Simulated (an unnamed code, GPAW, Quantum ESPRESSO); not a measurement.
# Angle-resolved view of bilayer AB-type graphene, part 2 of 9

Aim: the bands that angle-resolved photoemission would see on bilayer AB-type graphene, and the vacuum level.

What experiments report for this system:
- Work function, as-grown bilayer on CuNi(111): 4.4 eV (UPS, He I; as-grown CVD bilayer on single-crystal CuNi(111); Bilayer on CuNi(111) metal; substrate doping or interface dipole may shift the work function from the free-standing value). “Chemically Induced Transformation of CVD-Grown Bilayer Graphene into Single Layer Diamond”, 2019, arxiv:1901.02131.
- Band energy, gamma1 interlayer hopping, equal to the splitting of the two conduction bands at K; from SWM fit: 0.3 eV (resonant Raman, G' band dispersion with double-resonance fit; exfoliated bilayer flake on 300 nm SiO2/Si; Tight-binding (SWM) parameter fitted to double-resonance Raman dispersion, not a directly observed band splitting; some SWM parameters not determined.). “Probing the Electronic Structure of Bilayer Graphene by Raman Scattering”, 2007, arxiv:0708.1345.
- Core-level shift, C 1s shift of bilayer relative to monolayer: -160 meV (synchrotron scanning photoelectron microscopy; exfoliated bilayer against CVD monolayer, both suspended; Difference of binding energies from different spots; lay 1L value has 0.05 eV uncertainty). “Intrinsic core level photoemission of suspended graphene”, 2018, arxiv:1807.11870.

unnamed code, Quantum ESPRESSO 7.5 and GPAW 26.7.0; DFT, LDA, plane-wave PAW, default files, scalar-relativistic (the session's first sound run).

So far, work function, upper face (eV): step 3 (relaxation) 4.55. Also gap on the k-mesh (eV): step 2 (the crystal that the slab is cut from) 0.771.

### Step 4. Layer-resolved bands, DOS and potential

The main run: bands along the zone's path, each state's share in the top and middle regions, the DOS and the planar potential.

Contents of input.yaml:

```yaml
crystal:
  lattice:
    - [2.4450069804, -3.0e-10, 0.0]
    - [-1.2225034899, 2.1174381576, 0.0]
    - [0.0, 0.0, 18.400563633]
  atoms:
    - { symbol: C, position: [0.3333333333, 0.6666666667, 0.5845307109] }
    - { symbol: C, position: [0.6666666667, 0.3333333333, 0.5844854179] }
    - { symbol: C, position: [0.6666666667, 0.3333333333, 0.4155145821] }
    - { symbol: C, position: [0.0, 0.0, 0.4154692891] }
kpoints:
  mp_grid: { grid: [18, 18, 1] }
scf:
  occupations: { method: fermi_dirac, width: 0.05 }
  n_extra_bands: 8
hamiltonian:
  xc: lda
  pseudopotentials: { kind: paw }
output:
  forces: true
  write_potential: true
  volumetric_format: []
  efg: { contact_densities: true }
  dos:
    projected: true
    de: 0.05
    e_range: [-30, 12]
    method: { smearing: { sigma: 0.15, scheme: gaussian } }
  eigenstates:
    kpoints:
      - [0.33333333, 0.33333333, 0.0]
      - [0.31666667, 0.31666667, 0.0]
      - [0.3, 0.3, 0.0]
      - [0.28333333, 0.28333333, 0.0]
      - [0.26666667, 0.26666667, 0.0]
      - [0.25, 0.25, 0.0]
      # [... 40 more points ...]
      - [0.36666667, 0.26666667, 0.0]
      - [0.35, 0.3, 0.0]
    e_range: [-8.0, 4.0]
    unfold:
      supercell_matrix: [[1, 0, 0], [0, 1, 0], [0, 0, 1]]
      layers:
        axis: 3
        edges: [0.190212, 0.453798, 0.546202, 0.546745, 0.809788]
```

The run is started by

```
$ dft run input.yaml --threads 8 --pin off --max-ram 14336MiB --backend cpu --events-out ev --progress --plain --runs-dir out
```

Numbers of over 12 decimals in the logs are rounded to 6 here.

The log of the run:

```text
[...]
Crystal: 4 atoms, lattice volume = 95.262 Å³
Basis set: ecut = 420 eV, 1807 PW (Γ)
Bands: 16, of which v1, the nominal top of the filled ones, is band 8 counted from 1 (7 counted from 0)
Symmetry: 12 space group operations
[...]
k-points: 37 of 324
[...]
SCF iter   1: F=—  HF=-971.876333 eV  |F-HF|=—  |Δ(HF+E_count)|=         —  Δρ=3.84e-3  dr2=1.14e-2  ethr=1.77e-3  ⟨swp⟩=6.0  Hψ=3594  notcnv=0  defer=6
[...]
SCF iter   6: F=-971.876489 eV  HF=-971.876489 eV  |F-HF|=6.51e-9  |Δ(HF+E_count)|=   2.58e-8  Δρ=3.52e-6  dr2=9.47e-9  ethr=6.25e-10  ⟨swp⟩=17.2  Hψ=4850  notcnv=0
SCF 1 converged in 6 iterations: F = -971.876489 eV  dr2 = 9.47e-9
[...]
NSCF: frozen V_eff on 48 k-points
[...]
SCF converged after 6 iterations
Free energy (F): -971.876489 eV
[...]
Internal energy: -971.875632 eV  (E = F + TS)
E sigma→0 (E₀):  -971.876061 eV
Entropy (-TS):   -0.000857 eV (-0.214 meV/atom)
Fermi energy:    -0.381175 eV
[...]
--- Forces (eV/Å), atoms counted from 1 ---
  atom   1  C     -0.00000000    -0.00000000     0.05330113
  atom   2  C      0.00000000     0.00000000     0.04333823
  atom   3  C     -0.00000000    -0.00000000    -0.04333823
  atom   4  C      0.00000000     0.00000000    -0.05330113
  max |Σ_I F_I| component: 7.40e-17 eV/Å
[...]
atom   1  C  V_zz =    +2.490307   η = 0.0000   by run symmetry: allowed
            electrostatic potential = -405.751114 V   contact ρ = 850.540642 e/Å³
  atom   2  C  V_zz =    +2.675237   η = 0.0000   by run symmetry: allowed
            electrostatic potential = -405.712955 V   contact ρ = 850.599111 e/Å³
  atom   3  C  V_zz =    +2.675237   η = 0.0000   by run symmetry: allowed
            electrostatic potential = -405.712955 V   contact ρ = 850.599111 e/Å³
  atom   4  C  V_zz =    +2.490307   η = 0.0000   by run symmetry: allowed
            electrostatic potential = -405.751114 V   contact ρ = 850.540642 e/Å³
--- Band table (eV; the first three rows and the last of 37) ---
  k-point 0: bands = [... 4 lower, -3.3667, -3.3667, -3.3473, -3.3473, 3.1863, 3.6876, 4.4957, 5.9143, ... 4 higher]
  k-point 1: bands = [... 4 lower, -3.6634, -3.6366, -3.5299, -3.5053, 3.2851, 3.7878, 4.5975, 6.0148, ... 4 higher]
  k-point 2: bands = [... 4 lower, -4.4806, -4.4377, -3.9612, -3.9279, 3.5818, 4.0882, 4.9031, 6.3161, ... 4 higher]
  k-point 36: bands = [... 4 lower, -11.1194, -11.1194, -0.8839, -0.3812, -0.3812, 0.1658, 10.0411, 10.0411, ... 4 higher]
```

The job ended after 1.1 s (8 threads of Arm Neoverse V2, shared host; peak memory 0.41 GiB).

Numbers from this step:

```
free energy                                    : -971.8765 eV
energy at zero smearing                        : -971.8761 eV
Fermi energy                                   : -0.3812 eV
zero of energy                                 : Fermi level
share of occupied states in no projected shell : 0.0051 of the occupied states in the window
DOS at the Fermi level                         : 0.0855 states/eV/cell
```

A(k,E), total over k along the path and E. Zero: Fermi level.

Ten even steps from '0' (0.0 eV⁻¹) to '9' (4.7 eV⁻¹), each cell a mean:
```
000110000002321000000100000000
000200000000000000000200000000
002100000000000000000120000000
003000000000000000000033332000
021000000000000000000013334510
230000000000000000000000000142
410000000000000000000000000014
510000000000000000000000000015
320000000000000000000000000033
021000000000000000000000000320
012000000000000000000000023300
001200000000000000000023332000
001110000004940000000213310000
000220000059597100001120000000
000111000570005610002200000000
000011003520001351021100000000
000001214300000215412000000000
000001163100000032551000000000
000000446000000053155200000000
000000551210001224201466400000
000003340023332003100000330000
000003302100000022200000021000
```
Columns: k along the path (Å⁻¹) from 0 to 4.05; rows upwards: E (eV) from -7.7 to 3.7.

A(k,E), top over k along the path and E. Zero: Fermi level.

Ten even steps from '_' (0.00 eV⁻¹) to '@' (2.28 eV⁻¹), each cell a mean:
```
______....____________::::::______________..________________
______::__________________________________::________________
____....__________________________________..::______________
____::______________________________________::::----..______
__::..________________________________________::::::====..__
..::__________________________________________________..==..
--..____________________________________________________..--
==..____________________________________________________..==
::::____________________________________________________::::
__....________________________________________________::::__
____::____________________________________________::::::____
____....____________________________________::::::::::______
____....______________==@@==______________....::::..________
______....__________++@@++@@##..________......______________
________....______++##______++**..______....________________
________....____--++::______..--++..__::....________________
__________..::..==--__________::..++==__..__________________
__________....**--..____________--::++++..__________________
____________----++______________==::..==++::________________
____________++++..::..________::..==::__..==****==__________
__________----==____::::::::::____--..__________----________
__________----__::______________::::::____________::..______
```
Columns: k along the path (Å⁻¹) from 0 to 4.05; rows upwards: E (eV) from -7.7 to 3.7.

A(k,E), middle over k along the path and E. Zero: Fermi level.

Values in eV⁻¹, 12 rows by 16 columns, each cell a mean:
```
0.00 0.07 0.06 0.00 0.00 0.02 0.08 0.05 0.00 0.00 0.01 0.13 0.01 0.01 0.00 0.00
0.01 0.17 0.00 0.00 0.00 0.00 0.00 0.00 0.00 0.00 0.00 0.14 0.15 0.10 0.02 0.01
0.09 0.09 0.00 0.00 0.00 0.00 0.00 0.00 0.00 0.00 0.00 0.02 0.20 0.24 0.30 0.07
0.26 0.01 0.00 0.00 0.00 0.00 0.00 0.00 0.00 0.00 0.00 0.00 0.01 0.01 0.02 0.27
0.25 0.01 0.00 0.00 0.00 0.00 0.00 0.00 0.00 0.00 0.00 0.00 0.01 0.01 0.05 0.27
0.09 0.10 0.00 0.00 0.00 0.00 0.00 0.00 0.00 0.00 0.00 0.01 0.03 0.11 0.25 0.07
0.01 0.16 0.04 0.00 0.00 0.00 0.02 0.01 0.00 0.00 0.00 0.08 0.29 0.25 0.08 0.01
0.00 0.08 0.11 0.01 0.00 0.05 0.06 0.07 0.02 0.00 0.04 0.17 0.05 0.01 0.00 0.00
0.00 0.01 0.14 0.07 0.03 0.04 0.00 0.01 0.05 0.04 0.12 0.10 0.00 0.00 0.00 0.00
0.00 0.00 0.09 0.14 0.10 0.01 0.00 0.00 0.03 0.13 0.18 0.02 0.00 0.00 0.00 0.00
0.00 0.00 0.01 0.20 0.13 0.08 0.02 0.04 0.13 0.17 0.08 0.05 0.05 0.01 0.00 0.00
0.00 0.00 0.02 0.08 0.21 0.06 0.12 0.09 0.13 0.15 0.00 0.00 0.00 0.04 0.00 0.00
```
Columns: k along the path (Å⁻¹) from 0 to 4.05; rows upwards: E (eV) from -7.7 to 3.7.

Peaks of A(k,E) at the labelled points: for each region the eleven nearest the zero at most, each over 6 % of that point's highest, and the highest may be left out; weight and spread sum the levels within three half widths or 0.3 eV, so near peaks share levels. Peaks of the spectral function:

```
point  weight on  E (eV)  A (1/eV)  weight near the peak  rms spread of levels (eV)
    K      total    -0.5     3.454                     1                          0
    K      total       0      6.59                     2                          0
    K      total    0.54     3.408                     1                          0
    K        top    -0.5     1.353                  0.39                          0
    K        top       0     2.696                 0.818                          0
    K        top    0.54     1.481                 0.437                          0
    K     middle    -0.5     0.732                 0.215                          0
    K     middle       0     1.167                 0.354                          0
    K     middle    0.54     0.431                 0.122                          0
    Γ      total   -7.04     3.189                     1                          0
    Γ      total   -2.98      12.6                     4                       0.01
    Γ      total    3.56     3.169                     1                          0
    Γ        top   -7.04     1.366                 0.428                          0
    Γ        top   -2.98     6.162                 1.957                       0.01
    Γ        top    3.56     1.257                 0.397                          0
    Γ     middle   -7.04     0.441                 0.139                          0
    Γ     middle   -2.98     0.257                 0.082                       0.01
    Γ     middle    3.56     0.319                 0.101                          0
    M      total   -6.44     5.919                     2                      0.028
    M      total    -2.7     3.291                     1                          0
    M      total   -2.16     3.295                     1                          0
    M      total    1.48       3.3                     1                          0
    M      total    1.98     3.311                     1                          0
    M        top   -6.44     2.882                 0.974                      0.028
    M        top    -2.7     1.299                 0.394                          0
    M        top   -2.16     1.366                 0.415                          0
    M        top    1.48     1.304                 0.394                          0
    M        top    1.98      1.39                 0.421                          0
    M     middle   -6.44     0.146                 0.049                      0.028
    M     middle    -2.7     0.679                 0.208                          0
    M     middle   -2.16     0.548                 0.165                          0
    M     middle    1.48     0.677                 0.207                          0
    M     middle    1.98     0.516                 0.154                          0
```

The DOS has structure finer than the step of the table below, so its rows give means over 1 eV, whole bins alone (the curve runs from -21.4 to 8.07 eV). Peaks (eV: height): total -8.1: 1.88, -7.3: 1.88, -6.6: 2.56, -5.3: 1.85, -4.7: 2.14, -4.0: 1.68, 8.0: 2.56; C 2p -8.1: 1.64, -7.2: 1.73, -6.6: 2.41, -5.3: 1.80, -4.7: 2.07, -4.0: 1.66, -2.2: 1.64; C 2s -19.1: 0.554, -17.3: 0.468, -16.7: 0.458, -15.8: 0.475, -14.9: 0.457, -14.0: 0.577, 8.0: 0.720.

Table of DOS by E, zero at the Fermi level; means over each step; values in states/eV/cell:

```
E (eV)   total     C 2p     C 2s
   -20  0.0379  0.00163   0.0356
   -19   0.555   0.0825    0.464
   -18   0.613    0.181    0.423
   -17   0.654    0.249    0.394
   -16   0.626    0.274    0.343
   -15   0.655    0.307    0.339
   -14   0.629    0.291    0.333
   -13   0.620    0.398    0.215
   -12   0.761    0.504    0.249
   -11   0.593    0.413    0.175
   -10   0.720    0.562    0.152
    -9   0.817    0.668    0.143
    -8    1.06    0.941    0.108
    -7    1.65     1.54   0.0991
    -6    1.63     1.57   0.0493
    -5    1.36     1.32   0.0297
    -4    1.06     1.05  0.00926
    -3   0.931    0.926  0.00147
    -2   0.703    0.700   1.3e-4
    -1   0.284    0.282   2.6e-5
     0  0.0544   0.0540   1.3e-6
     1   0.364    0.355   1.3e-5
     2   0.793    0.761   7.3e-5
     3   0.509    0.484   9.5e-5
     4   0.753    0.437   5.7e-4
     5    1.00    0.410   3.3e-4
     6    1.00    0.286   4.4e-4
     7    1.32    0.270   0.0136
```

Sums over each group's atoms; a table of it gives point samples, which can step over narrow peaks. DOS of the group against E, zero at the Fermi level; values in states/eV:

```
E (eV)  layer 1: C 2p  layer 2: C 2p  layer 1: C 2s  layer 2: C 2s
   -21              0              0              0              0
   -20         2.1e-6         2.1e-6         1.2e-4         1.2e-4
   -19         0.0407         0.0407          0.250          0.250
   -18         0.0928         0.0928          0.218          0.218
   -17          0.109          0.109          0.168          0.168
   -16          0.171          0.171          0.210          0.210
   -15          0.206          0.206          0.223          0.223
   -14          0.227          0.227          0.263          0.263
   -13          0.215          0.215         0.0980         0.0980
   -12          0.233          0.233          0.126          0.126
   -11          0.206          0.206         0.0896         0.0896
   -10          0.258          0.258         0.0734         0.0734
    -9          0.314          0.314         0.0543         0.0543
    -8          0.585          0.585         0.0803         0.0803
    -7          0.526          0.526         0.0276         0.0276
    -6          0.857          0.857         0.0353         0.0353
    -5          0.360          0.360        0.00588        0.00588
    -4          0.729          0.729        0.00799        0.00799
    -3          0.553          0.553         4.2e-4         4.2e-4
    -2          0.270          0.270         5.3e-5         5.3e-5
    -1         0.0593         0.0593         4.8e-6         4.8e-6
     0         0.0362         0.0362              0              0
     1          0.103          0.103         1.3e-6         1.3e-6
     2          0.441          0.441         4.1e-5         4.1e-5
     3          0.350          0.350         4.0e-5         4.0e-5
     4          0.198          0.198         2.7e-4         2.7e-4
     5          0.191          0.191         1.8e-4         1.8e-4
     6          0.231          0.231         3.1e-4         3.1e-4
     7          0.138          0.138        0.00167        0.00167
     8          0.251          0.251          0.328          0.328
```

This run's widths, added to any smearing of the DOS itself: Gaussian 0.45 eV, Lorentzian 0.1 eV plus 0.08 an eV of depth. The intensity by binding energy, zero at the Fermi level; values in % of the maximum within 13 eV:

```
binding energy (eV)  21.2 eV  150 eV  1486.7 eV  5950 eV
                  0     4.48    4.68       2.04     1.74
                  2     45.4    38.5       6.71     3.47
                  4     72.7    64.2       15.5     10.4
                  6     95.5    92.8       35.9     29.5
                  8     61.7    79.1       57.2     53.7
                 10     34.8    67.9       70.6     69.3
                 12        -    77.6       97.1     96.7
                 14        -    88.5        127      128
                 16        -    92.4        139      140
                 18        -    90.5        144      145
                 20        -    35.0       57.0     57.8
```

Maxima picked by a test of local sharpness, so broad peaks and shoulders can be missing; peaks within 0.45 eV of a curve's cut are left out. Valence peaks, by row:

```
photon energy (eV)  binding energy (eV)  height (% of the maximum within 13 eV)  main shell  its share (%)
              21.2                  6.4                                     100        C 2p          98.79
              21.2                  4.1                                   73.06        C 2p          99.58
              21.2                 3.25                                   68.67        C 2p          99.81
              21.2                  2.3                                   56.23        C 2p           99.9
               150                 12.2                                   77.96        C 2s          70.58
               150                 6.55                                     100        C 2p          79.83
               150                  3.3                                   58.72        C 2p          95.09
               150                  2.3                                   47.43        C 2p          96.61
              1487                 17.7                                   144.2        C 2s          99.27
              5950                17.75                                     146        C 2s          99.85
```

From the Fermi level. The planar mean, electrostatic potential by z:

```
z (Å)  planar mean, electrostatic potential (eV)
    0                                       4.55
    1                                       4.55
    2                                       4.55
    3                                       4.55
    4                                       4.55
    5                                       4.55
    6                                       4.29
    7                                      -4.15
    8                                      -17.3
    9                                       3.69
   10                                      -1.14
   11                                      -22.4
   12                                       3.48
   13                                       4.52
   14                                       4.55
   15                                       4.55
   16                                       4.55
   17                                       4.55
   18                                       4.55
```

(Part 2 of 9 ends here.)

[Logs are printed without paths, hosts, clocks, repeated set-up lines and the standing remarks that a program may print on its own settings, such as how far it seeks lower states.]

[Hosts, paths, dates, database ids (printed as entryN), source tags and the programs' standing remarks are cut or masked in the printed files.]

[Maps of the electrostatic potential energy from the unnamed code leave out the sawtooth potential of an applied field or a dipole correction, so their vacuum need not be flat; work functions include it.]
